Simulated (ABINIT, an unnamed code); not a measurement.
## Mg3Sb2 (P-3m1): zone-centre phonons

Which modes does Mg3Sb2 (P-3m1) have at the zone centre?

Main program and level: ABINIT 10.8.3; DFT LDA, scalar-relativistic, plane waves, HGH norm-conserving pseudopotentials.

Report form: the programs' logs are mostly left out.

The database entry behind the starting cell differs from later determinations by our own check (about 0.5 % long), so it need not match the best structure at ambient conditions.

### 1. The starting structure

The structure is trigonal, space group P-3m1 (No. 164). Conventional cell: a = 4.504 Å, b = 4.504 Å, c = 7.107 Å, α = 90.00°, β = 90.00°, γ = 120.00°. Nearest to Mg lie 4 Sb at 2.79 to 2.90 Å. Nearest to Mg lie 6 Sb at 3.05 Å. Nearest to Sb lie 7 Mg at 2.79 to 3.05 Å. Farther neighbours are not listed.

Structure file:

```
Mg Sb
1.0
     4.50387    0.00000    0.00000
    -2.25193    3.90047    0.00000
     0.00000    0.00000    7.10738
Mg Sb
3 2
Direct
  0.33333 0.66667 0.63266
  0.66667 0.33333 0.36734
  0.00000 0.00000 0.00000
  0.33333 0.66667 0.22461
  0.66667 0.33333 0.77539
```

### 2. Relaxation

The harmonic expansion needs vanishing forces, and a free crystal bears no stress, so cell and atoms are brought to rest. Stress is more sensitive to the basis than forces are: the last 3 Ha under the cutoff are smoothed with ecutsm, and the cutoff is raised above that of the later runs.

The starting cell comes from a relaxation made beforehand in the unnamed code (LDA, PseudoDojo NC).

The input, relax.abi:

```
# relaxation
ionmov 2
optcell 2
dilatmx 1.08
ntime 40
tolmxf 1.0d-05
tolvrs 1.0d-14
prtwf 0
prtden 0
chksymtnons 0

# basis, mesh and filling
ecut 38.0
ecutsm 3.0
ixc 7
ngkpt 9 9 4
nshiftk 1
shiftk 0.0 0.0 0.0
istwfk *1
occopt 7
tsmear 0.001
nband 14
nstep 100
diemac 9.0
prtebands 0
prtgsr 0
useylm 1

# cell and atoms
acell 8.511079683 8.511079683 13.43100902
rprim 
    1.0 0.0 0.0
    -0.5 0.8660254038 0.0
    0.0 0.0 1.0
ntypat 2
znucl 12 51
natom 5
typat 1 1 1 2 2
xred 
    1/3 2/3 0.6326630346
    2/3 1/3 0.3673369654
    0.0 0.0 0.0
    1/3 2/3 0.2246112998
    2/3 1/3 0.7753887002
pp_dirpath "./pseudo"
pseudos "Mg.hgh, Sb.hgh"
```

Started as:

```
$ OMP_NUM_THREADS=1 mpirun -n 4 abinit relax.abi > relax.log
```

It took 12 min on 4 MPI ranks of Arm Neoverse V1, shared host; 46 min of CPU time.

Relaxation path:

```
step  energy less that of the first step (eV)  largest force (eV/Å)  volume (Å³)
   1                                   0.0000                0.0772       124.86
   2                                  -0.0005                0.0698       124.70
   3                                  -0.0019                0.0220       123.77
   4                                  -0.0019                0.0209       123.79
   5                                  -0.0020                0.0010       123.97
   6                                  -0.0020                0.0010       123.97
   7                                  -0.0020                0.0012       123.96
   8                                  -0.0020                0.0010       123.96
   9                                  -0.0020                0.0008       123.96
  10                                  -0.0020                0.0008       123.96
  11                                  -0.0020                0.0007       123.96
  12                                  -0.0020                0.0006       123.96
  13                                  -0.0020                0.0003       123.96
```

```csv
"conventional cell, symmetrised",before,after,change
a (Å),4.504,4.489,-0.3 %
b (Å),4.504,4.489,-0.3 %
c (Å),7.107,7.103,-0.1 %
volume (Å³/atom),24.97,24.79,-0.7 %
```

The atoms that moved most (Å, as changes of fractional coordinates times the final cell):

| atom | dx | dy | dz | length |
| --- | --- | --- | --- | --- |
| Sb5 | 0.000 | 0.000 | -0.010 | 0.010 |
| Sb4 | 0.000 | 0.000 | 0.010 | 0.010 |

The relaxed structure:

```xyz
5
Lattice="4.4891 0.0000 0.0000 -2.2445 3.8877 0.0000 0.0000 0.0000 7.1031" Properties=species:S:1:pos:R:3 pbc="T T T"
Mg    0.0000    2.5918    4.4924
Mg    2.2445    1.2959    2.6107
Mg    0.0000    0.0000    0.0000
Sb    0.0000    2.5918    1.6055
Sb    2.2445    1.2959    5.4976
```

Read from the output:

```yaml
volume_per_atom: 24.79 Å³
pressure: -0.001086 GPa
gap_on_the_k_mesh: 0.2011 eV
```

The volume changes by -0.7 % from the cell with which this run began.

### 3. Ground state

First-order wavefunctions inherit every error of the ground state, hence the very tight tolvrs. Occupations are smeared.

The input, gs.abi:

```
# ground state
tolvrs 1.0d-16
prtden 1
prtwf 1

# basis, mesh and filling
ecut 30.0
ixc 7
ngkpt 10 10 4
nshiftk 1
shiftk 0.0 0.0 0.0
istwfk *1
occopt 7
tsmear 0.001
nband 14
nstep 100
diemac 9.0
prtebands 0
prtgsr 0
useylm 1

# cell and atoms
acell 8.483157212 8.483157212 13.42300525
rprim 
    1.0 0.0 0.0
    -0.5 0.8660254038 0.0
    0.0 0.0 1.0
ntypat 2
znucl 12 51
natom 5
typat 1 1 1 2 2
xred 
    1/3 2/3 0.6324528422
    2/3 1/3 0.3675471578
    0.0 0.0 0.0
    1/3 2/3 0.2260267133
    2/3 1/3 0.7739732867
pp_dirpath "./pseudo"
pseudos "Mg.hgh, Sb.hgh"
```

Started as:

```
$ OMP_NUM_THREADS=1 mpirun -n 4 abinit gs.abi > gs.log
```

The job ended after 51 s (4 MPI ranks; 3.4 min of CPU time).

This step gave:

```yaml
pressure: -0.001298 GPa
gap_on_the_k_mesh: 0.2620 eV
```

The cell stands at -0.0013 GPa, close enough for phonons.

### 4. Linear response at Γ

At q = 0 one unit cell holds all displacements. The response is solved for single atoms along the cell's directions, and symmetry skips those that follow from others. The crystal is treated as a metal, which screens a static field, so no field response is asked.

The input, dfpt_gamma.abi:

```

# common to the responses
getwfk_filepath "gso_WFK"
kptopt 2
nqpt 1
qpt 0.0 0.0 0.0
asr 0
chneut 0

# displacements
rfphon 1
rfatpol 1 5
rfdir 1 1 1
tolvrs 1.0d-10
prtwf 0

# basis, mesh and filling
ecut 30.0
ixc 7
ngkpt 10 10 4
nshiftk 1
shiftk 0.0 0.0 0.0
istwfk *1
occopt 7
tsmear 0.001
nband 14
nstep 100
diemac 9.0
prtebands 0
prtgsr 0
useylm 1

# cell and atoms
acell 8.483157212 8.483157212 13.42300525
rprim 
    1.0 0.0 0.0
    -0.5 0.8660254038 0.0
    0.0 0.0 1.0
ntypat 2
znucl 12 51
natom 5
typat 1 1 1 2 2
xred 
    1/3 2/3 0.6324528422
    2/3 1/3 0.3675471578
    0.0 0.0 0.0
    1/3 2/3 0.2260267133
    2/3 1/3 0.7739732867
pp_dirpath "./pseudo"
pseudos "Mg.hgh, Sb.hgh"
```

Started as:

```
$ OMP_NUM_THREADS=1 mpirun -n 4 abinit dfpt_gamma.abi > dfpt_gamma.log
```

Wall time 9.3 min (4 MPI ranks).

Numbers from this step:

```
largest acoustic frequency at the zone centre before the sum rule : 0.71 cm⁻¹
highest optical zone-centre mode (no LO-TO term)                  : 249.8 cm⁻¹
lowest optical zone-centre mode                                   : 76.69 cm⁻¹
```

The acoustic modes at Γ come out as far as 0.7 cm⁻¹ from zero, where they should vanish, a small numerical error.

### 5. Modes with the sum rule

anaddb reads the merged derivatives and imposes the acoustic sum rule.

The input, anaddb.abi:

```
ddb_filepath "gamma_DDB"
output_file "anaddb.abo"
outdata_prefix "anaddb"
asr 1
chneut 1
enunit 2
eivec 1
nph1l 1
qph1l 0.0 0.0 0.0 1.0
```

The input, mrgddb.in:

```
gamma_DDB
merged
2
dfpt_gammao_DDB
gso_DDB
```

Started as:

```
$ mrgddb < mrgddb.in > mrgddb.log
$ OMP_NUM_THREADS=1 anaddb anaddb.abi > anaddb.log
```

Wall time 0.5 s (1 thread).

No LO-TO term; unit eigenvectors of the mass-weighted matrix, from anaddb's displacements. Modes at Γ, with each element's share of the kinetic energy:

```
mode  frequency (cm⁻¹)  Mg %  Sb %
   1               0.0    23    77
   2               0.0    23    77
   3               0.0    23    77
   4              76.7     8    92
   5              76.7     8    92
   6             118.8     1    99
   7             128.8    93     7
   8             128.8    93     7
   9             146.7    80    20
  10             218.9    99     1
  11             222.7    84    16
  12             222.7    84    16
  13             241.7    92     8
  14             241.7    92     8
  15             249.8    97     3
```

Displacements in mode 4 (76.7 cm⁻¹), the largest set to 1:
```
Mg1  0.00  0.67  0.00
Mg2  0.00 -0.67  0.00
Mg3  0.00  0.00  0.00
Sb4  0.00 -1.00  0.00
Sb5  0.00  1.00  0.00
```

Displacements in mode 13 (241.7 cm⁻¹), the largest set to 1:
```
Mg1  0.00 -1.00  0.00
Mg2  0.00  1.00  0.00
Mg3  0.00  0.00  0.00
Sb4  0.00 -0.13  0.00
Sb5  0.00  0.13  0.00
```

The rule moves no optical mode by more than 0.1 cm⁻¹.

### 6. Sum rules set otherwise (asr 0)

Without the rule the raw error of the acoustic modes shows.

anaddb.abi, as its differences from that of step 5:

```diff
@@ -3,4 +3,4 @@
 outdata_prefix "anaddb"
-asr 1
-chneut 1
+asr 0
+chneut 0
 enunit 2
```

mrgddb.in is that of step 5.

Wall time 0.49 s (1 thread).

Zone-centre frequencies as printed; negative means imaginary. Modes:

| mode | frequency (cm⁻¹) |
| --- | --- |
| 1 | -0.61 |
| 2 | 0.71 |
| 3 | 0.71 |
| 4 | 76.69 |
| 5 | 76.69 |
| 6 | 118.8 |
| 7 | 128.8 |
| 8 | 128.8 |
| 9 | 146.7 |
| 10 | 218.9 |
| 11 | 222.7 |
| 12 | 222.7 |
| 13 | 241.7 |
| 14 | 241.7 |
| 15 | 249.8 |

### 7. What came out

- space group after relaxation: P-3m1
- volume per atom: 24.8 Å³
- gap on the k-mesh: 0.262 eV
- highest optical zone-centre mode (no LO-TO term): 249.8 cm⁻¹
- lowest optical zone-centre mode: 76.7 cm⁻¹
- imaginary optical modes at the zone centre (no q mesh in this session): none

**Reading.** At the LDA level the optical modes of Mg3Sb2 (P-3m1) at the zone centre run from 77 to 250 cm⁻¹. A gap of 0.26 eV stands on the final mesh although smearing was kept, so ε∞, Born charges and the LO-TO term are missing. These are harmonic frequencies at zero temperature: anharmonic shifts and linewidths and thermal expansion are left out. Spin-orbit coupling is left out, which can matter for the heavy elements here. The HGH files keep few electrons and have no core correction, which is cheap but rough for Mg and Sb.

[Host names and launcher messages were left out of these logs when they were recorded.]

[Logs are printed without paths, hosts, clocks, repeated set-up lines and the standing remarks that a program may print on its own settings, such as how far it seeks lower states.]

[Hosts, paths, dates, database ids (printed as entryN), source tags and the programs' standing remarks are cut or masked in the printed files.]
